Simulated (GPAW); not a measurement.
# Cost against accuracy in the optics of SiO2 (Stishovite), part 2 of 2

Settings are changed, step by step, from a base run on SiO2 (Stishovite).

GPAW 26.7.0; DFT, PBE, plane-wave PAW (GPAW data sets), scalar-relativistic, RPA, optical limit.

So far. Step 6 (Scissors of 0.75 eV): ε∞ goes from 3.26 to 3.15, at about the same cost with the bands' step included (this step alone took 33 s, against 33 s). Step 6 (Scissors of 0.75 eV): The Im ε, E ∥ x (base run) has a distinct peak at 12.3 eV. 

### 7. Scissors of 1 eV (continued)

The runs together, line E ∥ x. The Im ε, E ∥ x by photon energy; read off at these points:

```csv
photon energy (eV),base run,scissors of 1 eV
0.000,0,0
0.250,7.5e-4,5.8e-4
0.500,0.00150,0.00117
0.750,0.00225,0.00176
1.000,0.00303,0.00236
1.250,0.00382,0.00297
1.500,0.00464,0.00360
1.750,0.00549,0.00425
2.000,0.00637,0.00492
2.250,0.00730,0.00561
2.500,0.00829,0.00634
2.750,0.00934,0.00710
3.000,0.0105,0.00791
3.250,0.0117,0.00877
3.500,0.0130,0.00969
3.750,0.0145,0.0107
4.000,0.0162,0.0118
4.250,0.0181,0.0129
4.500,0.0202,0.0142
4.750,0.0228,0.0156
5.000,0.0259,0.0173
5.250,0.0297,0.0191
5.500,0.0349,0.0212
5.750,0.0429,0.0237
6.000,0.0599,0.0268
6.250,0.0932,0.0306
6.500,0.190,0.0358
6.750,0.292,0.0437
7.000,0.425,0.0607
7.250,0.565,0.0939
7.500,0.710,0.191
7.750,0.631,0.293
8.000,0.677,0.426
8.250,0.759,0.568
8.500,0.843,0.697
8.750,1.05,0.633
9.000,1.16,0.679
9.250,1.65,0.757
9.500,1.98,0.848
9.750,2.17,1.04
10.000,2.28,1.16
10.250,2.47,1.66
10.500,2.64,1.96
10.750,2.31,2.16
11.000,2.14,2.28
11.250,2.47,2.47
11.500,2.72,2.63
11.750,3.25,2.31
12.000,3.97,2.15
12.250,4.44,2.47
12.342,4.50,2.69
12.500,4.23,2.72
12.750,4.39,3.25
13.000,3.93,3.97
13.250,4.01,4.44
13.339,4.14,4.50
13.500,4.14,4.25
13.750,4.17,4.38
```

ε∞ goes from 3.26 to 3.11, at about the same cost with the bands' step included (this step alone took 33 s, against 33 s).

The Im ε, E ∥ x (base run) has a distinct peak at 12.3 eV. 

### 8. Scissors of 1.5 eV

Input file df.py:

```python
from gpaw.response.df import DielectricFunction

df = DielectricFunction('full.gpw', frequencies={'type': 'nonlinear', 'domega0': 0.03, 'omega2': 8},
                        ecut=70,
                        eta=0.12,
                        nbands=43,
                        eshift=1.5,
                        txt='df.txt')
for direction in ['x', 'z']:
    df.get_dielectric_function(xc='RPA', direction=direction, filename=f'df_{direction}.csv')
```

Run with:

```
$ OMP_NUM_THREADS=1 python df.py
```

Output:

```text
Using integrator: PointIntegrator
NonLinearFrequencyDescriptor(from 0.000 to 57.539 eV, 483 points)
Nonperiodic BCs:  [False False False]
Using integrator: PointIntegrator
NonLinearFrequencyDescriptor(from 0.000 to 57.539 eV, 483 points)
Nonperiodic BCs:  [False False False]

Calculating chi0 body with:
    Ground state adapter containing:
    Number of spins: 1
    Number of kpoints: 768
    Number of irreducible kpoints: 147
    Number of completely occupied states: 16
    Number of partially occupied states: 16

    Linear response parametrization:
    q_c: [0.0, 0.0, 0.0]
[...]
Calculating chi0 optical extensions with:
    Ground state adapter containing:
    Number of spins: 1
    Number of kpoints: 768
    Number of irreducible kpoints: 147
    Number of completely occupied states: 16
    Number of partially occupied states: 16

    Linear response parametrization:
    Number of frequency points: 483
    Planewave cutoff: 70.0
    Number of bands: 43
    Number of planewaves: 67
    Broadening (eta): 0.12
Integrating chi0 head and wings.

Symmetries of q_c:
    Direct symmetries (Uq -> q): 8
    Indirect symmetries (TUq -> q): 0
In total 8 allowed symmetries.

147 groups of equivalent kpoints. 80.859375% reduction.

Integral kind: spectral function wings
```

Wall time 32 s (1 thread of Arm Neoverse V1, shared host); peak memory 0.31 GiB.

Numbers from this step:

| Item | Value |
| --- | --- |
| electronic dielectric constant ε∞, mean over x, y and z (by symmetry where fewer were run) | 3.048 |

The runs together, line E ∥ x. Table of Im ε, E ∥ x by photon energy; read off at these points:

```
photon energy (eV)  base run  scissors of 1.5 eV
              0.00         0                   0
              0.50   0.00150             0.00104
              1.00   0.00303             0.00211
              1.50   0.00464             0.00321
              2.00   0.00637             0.00437
              2.50   0.00829             0.00561
              3.00    0.0105             0.00697
              3.50    0.0130             0.00849
              4.00    0.0162              0.0102
              4.50    0.0202              0.0122
              5.00    0.0259              0.0147
              5.50    0.0349              0.0177
              6.00    0.0599              0.0216
              6.50     0.190              0.0271
              7.00     0.425              0.0361
              7.50     0.710              0.0610
              8.00     0.677               0.189
              8.50     0.843               0.426
              9.00      1.16               0.693
              9.50      1.98               0.677
             10.00      2.28               0.844
             10.50      2.64                1.16
             11.00      2.14                1.96
             11.50      2.72                2.28
             12.00      3.97                2.64
             12.34      4.50                2.15
             12.50      4.23                2.14
             13.00      3.93                2.72
             13.50      4.14                3.96
             13.86      4.48                4.49
```

ε∞ goes from 3.26 to 3.05, at about the same cost with the bands' step included (this step alone took 32 s, against 33 s).

The Im ε, E ∥ x (base run) has a distinct peak at 12.3 eV. 

### 9. Runs side by side

Times include the step that made the bands; memory is that of the last step alone.

Times are for 1 thread of Arm Neoverse V1, shared host. The series side by side:

| no. | run | electronic dielectric constant ε∞, mean over x, y and z (by symmetry where fewer were run) | time | memory (GiB) |
| --- | --- | --- | --- | --- |
| 1 | dielectric function, RPA | 3.260 | 4 min | 0.31 |
| 2 | scissors of 0.25 eV | 3.222 | 4 min | 0.31 |
| 3 | scissors of 0.5 eV | 3.184 | 4 min | 0.31 |
| 4 | scissors of 0.75 eV | 3.149 | 4 min | 0.31 |
| 5 | scissors of 1 eV | 3.114 | 4 min | 0.31 |
| 6 | scissors of 1.5 eV | 3.048 | 4 min | 0.31 |

### 10. Results

- electronic dielectric constant ε∞, mean over x, y and z (by symmetry where fewer were run) (RPA): 3.26

What this shows: ε∞ moves most in “scissors of 1.5 eV” (-7 %), “scissors of 1 eV” (-5 %) and “scissors of 0.75 eV” (-3 %). On the mesh the gap is 5.66 eV and the least direct gap 5.66 eV. Across the runs of step 9 the electronic dielectric constant ε∞, mean over x, y and z (by symmetry where fewer were run) runs from 3.05 (scissors of 1.5 eV) to 3.26 (dielectric function, RPA). Excitons and phonon-assisted transitions are missing; PBE gaps are as a rule too small, which pulls the onset down and ε∞ up. The sum runs over mesh points, so small or evenly spaced maxima can still be ripples of the mesh. In this version of GPAW the matrix elements of the optical limit are incomplete, which can lower ε − 1 by up to a tenth where first-row anions or d states rule, and shift it by more in d metals.

[Machine, clock and banner lines and Python warnings are left out of the logs.]

[Logs are printed without paths, hosts, clocks, repeated set-up lines and the standing remarks that a program may print on its own settings, such as how far it seeks lower states.]

[Hosts, paths, dates, database ids (printed as entryN), source tags and the programs' standing remarks are cut or masked in the printed files.]
